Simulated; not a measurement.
# How TiTe2 absorbs and reflects light

What colour and refractive index does TiTe2 have at this level of theory?

Method: DFT, PBE, plane-wave PAW, default files, scalar-relativistic, independent-particle optical response without local fields.

### 1. The starting structure

It takes space group P-3m1 (No. 164, trigonal). The conventional cell has a = 3.777 Å, b = 3.777 Å, c = 6.498 Å, α = 90.00°, β = 90.00°, γ = 120.00°. Te has 3 Ti at 2.77 Å nearest. Nearest to Ti lie 6 Te at 2.77 Å. Farther neighbours and most contacts between anions are not listed.

### 2. Ground state and bands

The self-consistent density comes first; it also tells whether there is a gap, which decides the occupations and the need for a Drude term.

This step: DFT, PBE, plane-wave PAW, default files, scalar-relativistic, ground state.

Input file input.yaml:

```yaml
crystal:
  lattice:
    - [3.777, 0.0, 0.0]
    - [-1.8885, 3.2709779501, 0.0]
    - [0.0, 0.0, 6.498]
  atoms:
    - { symbol: Te, position: [0.3333333333, 0.6666666667, 0.7372] }
    - { symbol: Te, position: [0.6666666667, 0.3333333333, 0.2628] }
    - { symbol: Ti, position: [0.0, 0.0, 0.0] }
kpoints:
  mp_grid: { grid: [7, 7, 4] }
  band_path:
    path:
      - [[0.0, 0.0, 0.0], [0.5, 0.0, 0.0], [0.33333333, 0.33333333, 0.0], [0.0, 0.0, 0.0], [0.0, 0.0, 0.5], [0.5, 0.0, 0.5], [0.33333333, 0.33333333, 0.5], [0.0, 0.0, 0.5]]
      - [[0.5, 0.0, 0.5], [0.5, 0.0, 0.0]]
      - [[0.33333333, 0.33333333, 0.0], [0.33333333, 0.33333333, 0.5]]
    npoints: 6
scf:
  occupations: { method: fermi_dirac, width: 0.05 }
  n_extra_bands: 7
hamiltonian:
  xc: pbe
  pseudopotentials: { kind: paw }
output:
  forces: true
  stress: true
  populations: true
  write_bands: true
  write_density: true
  write_potential: true
  elf: true
  volumetric_format: npy
```

On the command line:

```bash
> dft run input.yaml --threads 4 --pin off --max-ram 8192MiB --backend cpu --events-out ev --progress --plain --runs-dir out
```

Numbers of over 12 decimals in the logs are rounded to 6 here.

What it wrote:

```text
scf.n_extra_bands = 7 over 22 filled bands (N_el = 44.0): the run solves 29 bands
Engine: dft, x86_64-unknown-linux-gnu
Pseudopotentials: kind: paw
Pseudopotential: Te, paw, valence charge 16, recommended cutoff 420 eV (normal), Te.paw
Pseudopotential: Ti, paw, valence charge 12, recommended cutoff 420 eV (normal), Ti.paw
Functional definition: PBE
  parameter kappa = 0.804
  parameter beta = 0.066725
  exchange = pbe_x(kappa = kappa, mu = beta*pi^2/3)
  correlation = pbe_c(beta = beta)
Crystal: 3 atoms, lattice volume = 80.279 Å³
Basis set: ecut = 420 eV, 1581 PW (Γ), exchange–correlation on 54×54×90 points (8 copies of the dense FFT grid, shifted against one another)
Bands: 29, of which v1, the nominal top of the filled ones, is band 22 counted from 1 (21 counted from 0)
Symmetry: 12 space group operations
Space group: P-3m1 (ITA 164), of the structure as read, at distance tolerance 4.3e-5 Å
k-points: 28 of 196
Non-local potential: Te, projectors of the file, l = 0: 2, l = 1: 2, l = 2: 2, l = 3: 2
Non-local potential: Ti, projectors of the file, l = 0: 3, l = 1: 2, l = 2: 3, l = 3: 1
PAW form: soft (Blöchl's): semilocal exchange-correlation on the pseudo side does not see the compensation charge
PAW one-centre angular grid: Te, 590 points (default); XC on 64 Gauss nodes
PAW one-centre angular grid: Ti, 590 points (default); XC on 64 Gauss nodes
Initial density: superposition of atomic densities (neutral atoms: chi_scale 0, normalization atom), corrected by the library's trained network
Initial wavefunctions: pseudopotential atomic-orbital guess
Functional: x = pbe(κ = 0.804, μ = 0.219515), c = pbe(β = 0.066725)
SCF iter   1: F=—  HF=-16461.683690 eV  |F-HF|=—  |Δ(HF+E_count)|=         —  Δρ=3.12e-3  dr2=1.29e-2  ethr=1.77e-3  ⟨swp⟩=6.5  Hψ=3745  notcnv=0
preconditioner: auto → LDOS  [metal: Δε(μ)=0.104 eV  Ē_g=7.495 eV  σ=0.050 eV  W_gap=0.44  n_scr=22 (ndim 8)  ℏωp=16.6 eV  f_vac=0.014  D(μ)=1.25/eV (n_scr^D=2)  β→1.0]
SCF iter   2: F=—  HF=-16461.684675 eV  |F-HF|=—  |Δ(HF+E_count)|=   9.85e-4  Δρ=3.76e-3  dr2=2.20e-2  ethr=2.92e-5  ⟨swp⟩=2.0  Hψ=1801  notcnv=0  defer=18
SCF iter   3: F=—  HF=-16461.682087 eV  |F-HF|=—  |Δ(HF+E_count)|=   2.59e-3  Δρ=6.51e-4  dr2=7.20e-4  ethr=2.92e-5  ⟨swp⟩=2.8  Hψ=1178  notcnv=0  defer=18
SCF iter   4: F=—  HF=-16461.682026 eV  |F-HF|=—  |Δ(HF+E_count)|=   6.03e-5  Δρ=1.29e-4  dr2=2.35e-5  ethr=1.64e-6  ⟨swp⟩=1.3  Hψ=810  notcnv=0  defer=18
SCF iter   5: F=—  HF=-16461.682010 eV  |F-HF|=—  |Δ(HF+E_count)|=   1.65e-5  Δρ=3.99e-5  dr2=2.38e-6  ethr=5.33e-8  ⟨swp⟩=2.0  Hψ=1379  notcnv=0  defer=18
SCF iter   6: F=-16461.682010 eV  HF=-16461.682010 eV  |F-HF|=4.91e-8  |Δ(HF+E_count)|=   1.98e-7  Δρ=9.89e-6  dr2=4.56e-8  ethr=2.27e-10  ⟨swp⟩=10.6  Hψ=5749  notcnv=0
SCF 1 converged in 6 iterations: F = -16461.682010 eV  dr2 = 4.56e-8
  greatest PAW one-centre occupation: 0.999 electrons in one spin orbital (limit 2), on the Ti atom at site 2 (counted from 0), in its partial waves of l = 0
NSCF: frozen V_eff on 57 k-points
SCF converged after 6 iterations
Free energy (F): -16461.682010 eV
Harris-Foulkes:  -16461.682010 eV  (|F-HF|=4.91e-8)
Internal energy: -16461.671157 eV  (E = F + TS)
E sigma→0 (E₀):  -16461.676583 eV
Entropy (-TS):   -0.010853 eV (-3.618 meV/atom)
Fermi energy:    10.250542 eV
--- Per-component energies (eV) ---
  E_band       = -668.390868
  E_kinetic    = 633.172123
  E_local      = -3434.157862  (includes V_loc(G=0)·N_el)
  E_nonlocal   = -611.954132
  E_hartree    = 2003.355125
  E_xc         = -346.531406
  E_vxc        = -330.931290  (∫ρ·V_xc dr)
  E_paw        = -10372.613091  (= ΣΔE_a)
  E_vpaw       = -931.237022  (= ΣTr[D̂ρ^β])
  E_aug_tail   = -0.000223  (compensation charges beyond the density's cutoff)
  E_ewald      = -4332.941691
  E_smearing   = -0.010853  (= −TS)
  E_closure    = 0.000000  (closes the sum)
  Σ components = -16461.682010   (vs F -16461.682010, Δ=0.00e0)
--- Forces (eV/Å), atoms counted from 1 ---
  atom   1  Te     0.00000000    -0.00000000     0.01190820
  atom   2  Te     0.00000000     0.00000000    -0.01190820
  atom   3  Ti     0.00000000    -0.00000000     0.00000000
  max |Σ_I F_I| component: 1.05e-30 eV/Å
--- Stress (GPa, compression-positive) ---
        0.779159       0.000000      -0.000000
        0.000000       0.779159      -0.000000
       -0.000000       0.000000       1.092662
  P = ⅓ Tr σ = 0.8837 GPa (8.837 kbar)
--- Band table (eV; the first three rows and the last of 28) ---
  k-point 0: bands = [... 18 lower, 8.5958, 10.6225, 10.6719, 10.6719, 10.8384, 11.3395, 11.3395, 13.3289, ... 3 higher]
  k-point 1: bands = [... 18 lower, 8.6307, 9.2516, 10.6661, 10.6661, 11.1723, 11.1723, 11.2183, 13.5498, ... 3 higher]
  k-point 2: bands = [... 18 lower, 8.6678, 8.6678, 10.6613, 10.6613, 11.0222, 11.0222, 11.2923, 13.7597, ... 3 higher]
  k-point 27: bands = [... 18 lower, 7.0685, 7.3123, 8.5104, 8.6323, 11.0980, 11.1901, 11.5165, 12.8701, ... 3 higher]
--- Löwdin populations: 3 sites ---
  site symbol       q [e]
     0     Te     16.1636
     1     Te     16.1636
     2     Ti     11.4844
  spilling = 0.004281 (of n_electrons = 44.000000)
```

It took 0.77 s on 4 threads of AMD EPYC 9R45, shared host; peak memory 0.49 GiB; 2.5 s of CPU time.

Read-outs, printed or worked out from the files:

- free energy: -16461.6820 eV
- Fermi energy: 10.25 eV
- electrons: 44
- symmetry operations: 12
- pressure: 0.8837 GPa
- volume: 80.28 Å³
- gap on the path: 0 eV

There are states at the Fermi level within the smearing, so the occupations stay smeared and the carriers get a Drude term. The cell is left with a pressure of 0.9 GPa and forces up to 0.01 eV/Å, as it stands unrelaxed at this level.

Electronic bands along the path, in eV, zero at the Fermi level; # counts the bands kept:

```csv
point,#5,#6,#7,#8,#9,#10,#11,#12
Γ,-1.66,0.37,0.42,0.42,0.59,1.09,1.09,3.08
halfway,-2.34,-1.62,-0.63,-0.56,0.22,1.21,1.27,2.93
M,-2.70,-2.38,-1.73,-1.11,0.04,1.18,1.50,2.44
halfway,-2.65,-2.56,-2.26,-1.95,0.80,1.24,1.46,2.41
K,-3.64,-2.34,-2.33,-2.33,1.00,1.45,1.45,2.09
halfway,-2.75,-1.91,-1.47,-0.64,0.45,1.32,1.48,2.23
Γ,-1.66,0.37,0.42,0.42,0.59,1.09,1.09,3.08
halfway,-1.62,-1.00,0.42,0.42,0.92,0.92,0.97,3.30
A,-1.58,-1.58,0.41,0.41,0.77,0.77,1.04,3.51
halfway,-2.15,-1.66,-1.42,-0.56,0.29,1.43,1.60,2.26
L,-2.39,-2.00,-0.96,-0.59,-0.24,1.17,1.48,2.63
halfway,-2.59,-2.52,-1.70,-1.30,0.42,1.20,1.35,2.41
H,-3.67,-3.20,-1.69,-1.69,1.01,1.02,1.02,3.01
halfway,-2.14,-1.66,-1.54,-1.40,0.68,1.07,1.67,2.26
A,-1.58,-1.58,0.41,0.41,0.77,0.77,1.04,3.51
jump to L,-2.39,-2.00,-0.96,-0.59,-0.24,1.17,1.48,2.63
halfway,-2.56,-1.90,-1.65,-0.83,-0.02,1.18,1.50,2.83
M,-2.70,-2.38,-1.73,-1.11,0.04,1.18,1.50,2.44
jump to K,-3.64,-2.34,-2.33,-2.33,1.00,1.45,1.45,2.09
halfway,-3.87,-2.70,-1.98,-1.98,1.00,1.20,1.20,2.53
H,-3.67,-3.20,-1.69,-1.69,1.01,1.02,1.02,3.01
```

Electrostatic potential energy in the ac plane at fractional y = 0.000, with atoms of Ti within 0.2 Å of it. With pseudopotentials it is smooth inside the atoms' cores, unlike the true potential.

Ten even steps from '0' (-28 eV) to '9' (15 eV), each cell a mean:
```
00147899987300
01268899987520
33578899988753
77888888888877
88898877788988
99998776788999
99998876788999
99999877789999
99999888899999
99999999999999
99999999999999
99999999999999
99999999999999
99999999999999
99999988899999
99999887889999
99998876788999
99998766788999
89998877788999
77888888888887
45688888888764
01368899988531
00157899987310
00047899987300
```
Atoms in or near the plane, at fractional coordinates: Ti at (0.00, 0.00).

Valence density in the ac plane at fractional y = 0.000, with atoms of Ti within 0.2 Å of it. It is the smooth field of the valence electrons, not physical close to the nuclei.

Values in units of 1e0 e/Å³, 24 rows by 14 columns, each cell a mean:
```
8.9 7.0 3.3 0.7 0.2 0.1 0.1 0.1 0.1 0.2 0.3 1.2 4.2 7.7
5.1 3.8 1.6 0.4 0.2 0.2 0.2 0.2 0.2 0.2 0.2 0.7 2.1 4.2
1.4 1.0 0.5 0.3 0.2 0.2 0.2 0.2 0.2 0.2 0.2 0.3 0.6 1.1
0.2 0.2 0.2 0.2 0.2 0.3 0.3 0.3 0.3 0.3 0.2 0.2 0.2 0.2
0.1 0.1 0.2 0.2 0.3 0.3 0.4 0.4 0.4 0.3 0.3 0.2 0.2 0.1
0.1 0.1 0.1 0.2 0.3 0.3 0.4 0.4 0.4 0.3 0.2 0.2 0.1 0.1
0.1 0.1 0.1 0.2 0.2 0.3 0.4 0.4 0.4 0.3 0.2 0.1 0.1 0.1
0.1 0.1 0.1 0.1 0.2 0.3 0.3 0.3 0.3 0.2 0.2 0.1 0.1 0.1
0.0 0.0 0.1 0.1 0.1 0.2 0.2 0.2 0.2 0.2 0.1 0.1 0.1 0.0
0.0 0.0 0.0 0.1 0.1 0.1 0.2 0.2 0.1 0.1 0.1 0.1 0.0 0.0
0.0 0.0 0.0 0.0 0.1 0.1 0.1 0.1 0.1 0.1 0.1 0.0 0.0 0.0
0.0 0.0 0.0 0.0 0.1 0.1 0.1 0.1 0.1 0.1 0.0 0.0 0.0 0.0
0.0 0.0 0.0 0.0 0.1 0.1 0.1 0.1 0.1 0.1 0.1 0.0 0.0 0.0
0.0 0.0 0.0 0.1 0.1 0.1 0.1 0.1 0.1 0.1 0.1 0.1 0.0 0.0
0.0 0.0 0.1 0.1 0.1 0.2 0.2 0.2 0.2 0.2 0.1 0.1 0.1 0.0
0.1 0.1 0.1 0.1 0.2 0.2 0.3 0.3 0.3 0.2 0.2 0.1 0.1 0.1
0.1 0.1 0.1 0.2 0.2 0.3 0.4 0.4 0.4 0.3 0.2 0.1 0.1 0.1
0.1 0.1 0.1 0.2 0.3 0.3 0.4 0.4 0.4 0.3 0.2 0.2 0.1 0.1
0.1 0.1 0.2 0.2 0.3 0.3 0.4 0.4 0.4 0.3 0.3 0.2 0.1 0.1
0.2 0.2 0.2 0.2 0.2 0.3 0.3 0.3 0.3 0.3 0.2 0.2 0.2 0.2
0.7 0.6 0.4 0.2 0.2 0.2 0.2 0.3 0.2 0.2 0.2 0.3 0.4 0.6
3.9 2.8 1.2 0.4 0.2 0.2 0.2 0.2 0.2 0.2 0.2 0.5 1.6 3.2
8.2 6.4 2.9 0.6 0.2 0.2 0.1 0.1 0.1 0.2 0.2 1.1 3.8 7.0
9.9 8.2 4.0 0.8 0.2 0.1 0.1 0.1 0.1 0.1 0.3 1.5 5.1 8.9
```
Atoms in or near the plane, at fractional coordinates: Ti at (0.00, 0.00).

### 3. Spectrum

The spectrum is a sum over vertical transitions between filled and empty bands at the fixed density, so many empty bands are needed.

This step: DFT, PBE, plane-wave PAW, default files, scalar-relativistic, independent-particle optical response without local fields.

input.yaml, the sections that differ from step 2:

```yaml
kpoints:
  mp_grid: { grid: [9, 9, 5] }
scf:
  occupations: { method: fermi_dirac, width: 0.05 }
output:
  optics:
    e_range: [0, 22]
    de: 0.05
    sigma: 0.15
    drude_damping: 0.1
    nscf_kmesh: { grid: [15, 15, 7] }
    bands: { spectra_wanted_up_to: 22 }
# crystal, hamiltonian: as in step 2
```

What it wrote:

```text
[...]
Crystal: 3 atoms, lattice volume = 80.279 Å³
Basis set: ecut = 420 eV, 1581 PW (Γ)
Bands: 27, of which v1, the nominal top of the filled ones, is band 22 counted from 1 (21 counted from 0)
Symmetry: 12 space group operations
[...]
k-points: 50 of 405
[...]
SCF iter   1: F=—  HF=-16461.682366 eV  |F-HF|=—  |Δ(HF+E_count)|=         —  Δρ=3.14e-3  dr2=1.47e-2  ethr=1.77e-3  ⟨swp⟩=6.0  Hψ=6063  notcnv=0
[...]
SCF iter   9: F=-16461.680787 eV  HF=-16461.680787 eV  |F-HF|=3.64e-12  |Δ(HF+E_count)|=  8.37e-11  Δρ=8.76e-8  dr2=5.45e-12  ethr=1.00e-12  ⟨swp⟩=2.2  Hψ=4259  notcnv=0
SCF 1 converged in 9 iterations: F = -16461.680787 eV  dr2 = 5.45e-12
[...]
NSCF: frozen V_eff on 165 k-points
output.optics: what the bands over the 70 summed would add to eps1, eps2 and the energy-loss function is held between a lower and an upper bound (7 Lanczos steps). eps1, eps2 and their loss function (loss_summed_bands) are given on every row as the summed bands alone make them. Along an axis, on a row where the two bounds hold the loss function to about 1 % of the greater of itself and 0.5 % of |1/eps|, its cell (loss_completed) is given, with the completed eps1 and eps2 that it is formed of (a cell that is left empty reads nan in the table and null in the record). The two bounds hold it so along every axis on all 440 rows up to 22.000 eV. [rest of the remark cut]
SCF converged after 9 iterations
Free energy (F): -16461.680787 eV
[...]
Internal energy: -16461.668891 eV  (E = F + TS)
E sigma→0 (E₀):  -16461.674839 eV
Entropy (-TS):   -0.011896 eV (-3.965 meV/atom)
Fermi energy:    10.273036 eV
[...]
--- Band table (eV; the first three rows and the last of 50) ---
  k-point 0: bands = [... 18 lower, 8.5919, 10.6228, 10.6690, 10.6690, 10.8409, 11.3382, 11.3382, 13.3270, ... 1 higher]
  k-point 1: bands = [... 18 lower, 8.6157, 9.6123, 10.6650, 10.6650, 11.1769, 11.2206, 11.2206, 13.4811, ... 1 higher]
  k-point 2: bands = [... 18 lower, 8.6564, 8.6564, 10.6592, 10.6592, 11.0492, 11.0492, 11.2831, 13.7175, ... 1 higher]
  k-point 49: bands = [... 18 lower, 6.4745, 7.1846, 8.5098, 8.5098, 11.2574, 11.2983, 11.2983, 13.1550, ... 1 higher]
```

The job ended after 4 min (4 threads; peak memory 2.5 GiB; 16 min of CPU time).

Read-outs, printed or worked out from the files:

```
main peak of the optical conductivity above 1 eV, first axis : 7.300 eV
centre of weight of the strongest loss peak in the window    : 17.28 eV
Drude plasma energy, first axis                              : 3.447 eV
bands summed                                                 : 70
spectra valid up to                                          : 29.82 eV
program's estimate of the k-sum error in Im epsilon          : 0.02 %
electrons in the f-sum                                       : 32.82
```

The Im ε has structure finer than the step of the table below, so its rows give means over 1 eV, whole bins alone (the curve runs from 0.3 to 22 eV). Peaks (eV: height): E ∥ x or y 0.7: 47.3; E ∥ z 2.9: 17.1, 6.8: 8.09.

The Im ε by photon energy; means over each step:

```csv
photon energy (eV),E ∥ x or y,E ∥ z
1,34.6,10.4
2,11.4,10.8
3,10.8,15.7
4,9.74,11.1
5,5.83,7.47
6,3.40,5.85
7,6.34,7.51
8,6.03,4.77
9,3.70,3.90
10,2.47,2.59
11,1.69,1.86
12,1.53,1.30
13,1.07,0.830
14,0.682,0.652
15,0.447,0.429
16,0.319,0.326
17,0.241,0.236
18,0.202,0.195
19,0.181,0.173
20,0.144,0.164
21,0.132,0.148
```

Table of Re ε by photon energy:

```csv
photon energy (eV),E ∥ x or y,E ∥ z
1,-4.20,10.8
2,2.29,11.3
3,1.23,5.83
4,-0.680,-1.19
5,-1.50,0.260
6,0.775,0.720
7,2.30,-0.754
8,-1.87,-2.05
9,-1.77,-2.09
10,-2.04,-2.18
11,-1.30,-1.68
12,-1.21,-1.50
13,-0.982,-0.994
14,-0.784,-0.675
15,-0.477,-0.499
16,-0.224,-0.217
17,-0.0158,-0.0387
18,0.144,0.128
19,0.271,0.274
20,0.362,0.360
21,0.483,0.432
22,0.525,0.508
```

Table of refractive index n and extinction k by photon energy:

```csv
photon energy (eV),"n, E ∥ x or y","k, E ∥ x or y","n, E ∥ z","k, E ∥ z"
2,2.74,2.29,3.66,1.44
4,2.09,2.25,2.09,2.36
6,1.36,1.04,1.71,1.48
8,1.50,2.03,1.20,1.87
10,0.745,1.61,0.758,1.66
12,0.634,1.27,0.499,1.32
14,0.349,0.952,0.368,0.900
16,0.289,0.555,0.300,0.554
18,0.442,0.226,0.424,0.228
20,0.613,0.117,0.616,0.138
22,0.731,0.0979,0.719,0.0939
```

Table of loss function −Im 1/ε at q → 0 by energy loss; read off at these points:

```csv
energy loss (eV),E ∥ x or y,E ∥ z
0.50,0.0268,0.0508
1.00,0.0257,0.0453
1.50,0.0602,0.0455
2.00,0.0770,0.0441
2.50,0.0924,0.0418
3.00,0.0886,0.0535
3.50,0.0918,0.0682
4.00,0.106,0.0998
4.50,0.119,0.111
5.00,0.166,0.146
5.50,0.210,0.139
6.00,0.329,0.194
6.50,0.178,0.138
7.00,0.135,0.125
7.50,0.140,0.138
8.00,0.150,0.184
8.50,0.171,0.194
9.00,0.221,0.199
9.50,0.203,0.206
10.00,0.242,0.227
10.50,0.282,0.268
11.00,0.375,0.295
11.50,0.421,0.322
12.00,0.397,0.330
12.50,0.434,0.374
13.00,0.507,0.495
13.50,0.514,0.578
14.00,0.629,0.741
14.50,0.791,0.791
15.00,1.05,0.985
15.50,1.46,1.55
16.00,2.09,2.11
16.50,3.15,2.87
17.00,4.19,4.25
17.15,4.33,4.59
17.20,4.32,4.63
17.50,4.04,4.25
18.00,3.29,3.60
18.50,2.25,2.38
19.00,1.72,1.64
19.50,1.30,1.30
20.00,0.948,1.07
20.50,0.649,0.815
21.00,0.504,0.705
21.50,0.539,0.542
22.00,0.484,0.488
```

Values under 1 per cm are given as 1. Absorption coefficient against photon energy:

```csv
photon energy (eV),E ∥ x or y (1/cm),E ∥ z (1/cm)
0.500,2.2e5,1.8e5
1.000,4.7e5,1.3e5
1.500,5.0e5,2.2e5
2.000,4.6e5,2.9e5
2.500,5.0e5,4.3e5
3.000,6.8e5,7.4e5
3.500,7.4e5,9.1e5
4.000,9.1e5,9.6e5
4.500,1.0e6,1.0e6
5.000,9.7e5,9.2e5
5.500,9.6e5,1.1e6
6.000,6.3e5,9.0e5
6.500,7.1e5,1.1e6
7.000,1.1e6,1.5e6
7.500,1.5e6,1.6e6
8.000,1.6e6,1.5e6
8.500,1.7e6,1.6e6
9.000,1.6e6,1.6e6
9.500,1.7e6,1.7e6
10.000,1.6e6,1.7e6
10.500,1.6e6,1.6e6
11.000,1.5e6,1.6e6
11.500,1.4e6,1.6e6
12.000,1.5e6,1.6e6
12.500,1.5e6,1.5e6
13.000,1.5e6,1.4e6
13.500,1.5e6,1.4e6
14.000,1.4e6,1.3e6
14.500,1.2e6,1.3e6
15.000,1.1e6,1.2e6
15.500,1.0e6,9.9e5
16.000,9.0e5,9.0e5
16.500,7.5e5,7.9e5
17.000,6.1e5,6.3e5
17.500,5.0e5,5.0e5
18.000,4.1e5,4.2e5
18.500,3.5e5,3.3e5
19.000,3.3e5,3.0e5
19.500,2.8e5,2.9e5
20.000,2.4e5,2.8e5
20.500,2.0e5,2.5e5
21.000,1.9e5,2.3e5
21.500,2.4e5,2.1e5
22.000,2.2e5,2.1e5
```

At chosen wavelengths:

```csv
wavelength (nm),n xy,k xy,R (%) xy,1/α xy,n z,k z,R (%) z,1/α z
1550,4.78,4.700,65.5,26 nm,2.98,1.512,34.2,82 nm
1064,3.41,4.720,67.4,18 nm,3.70,1.371,38.2,62 nm
800,1.95,3.018,56.2,21 nm,3.60,1.409,37.8,45 nm
405,2.45,2.212,41.6,15 nm,3.34,2.444,46.2,13 nm
365,2.45,2.034,38.9,14 nm,2.96,2.562,46.8,11 nm
308,2.08,2.238,42.6,11 nm,2.09,2.317,44.0,11 nm
248,1.47,1.913,39.8,10 nm,1.88,1.815,35.1,11 nm
```

In reflection the computed colour is light grey: x = 0.313, y = 0.326, luminous reflectivity 41 %.

### 4. Results

```yaml
gap_on_the_path: 0 eV
main_peak_of_the_optical_conductivity_above_1_ev_first_axis: 7.30 eV
drude_plasma_energy_first_axis: 3.45 eV
centre_of_weight_of_the_strongest_loss_peak_in_the_window_first_axis: 17.3 eV
```

At this level (PBE, independent particles) TiTe2 is a metal with a Drude plasma energy of 3.4 eV along x, 3.4 eV along y and 2.3 eV along z; it reflects 43 % at 550 nm for E ∥ x. Along x the bare Drude plasma energy is 3.4 eV; Re ε first rises through zero at 0.50 eV, far lower, because interband transitions screen the carriers. Im ε is 38 there, so the loss peak at that energy is weak. The strongest loss structure up to 22 eV has its centre of weight at 17.3 eV; a free-electron gas of the 32.8 electrons in the f-sum would put its plasmon at 23.7 eV. In reflection the computed colour is light grey: x = 0.313, y = 0.326, luminous reflectivity 41 %. In the base run ε includes the program's bounded estimate of what the bands above those summed add. The carriers' damping of 0.1 eV is typed, not computed; at 0.8 eV the carriers give 5 % of Im ε along the first axis; the rest comes from the sum over bands, which at low energy also holds close bands and the noise of the mesh. Spin-orbit coupling is left out although heavy atoms are present. The Fermi-Dirac width of 0.05 eV acts as an electron temperature of 580 K in the carriers' term.

[Logs are printed without paths, hosts, clocks, repeated set-up lines and the standing remarks that a program may print on its own settings, such as how far it seeks lower states.]

[Hosts, paths, dates, database ids (printed as entryN), source tags and the programs' standing remarks are cut or masked in the printed files.]
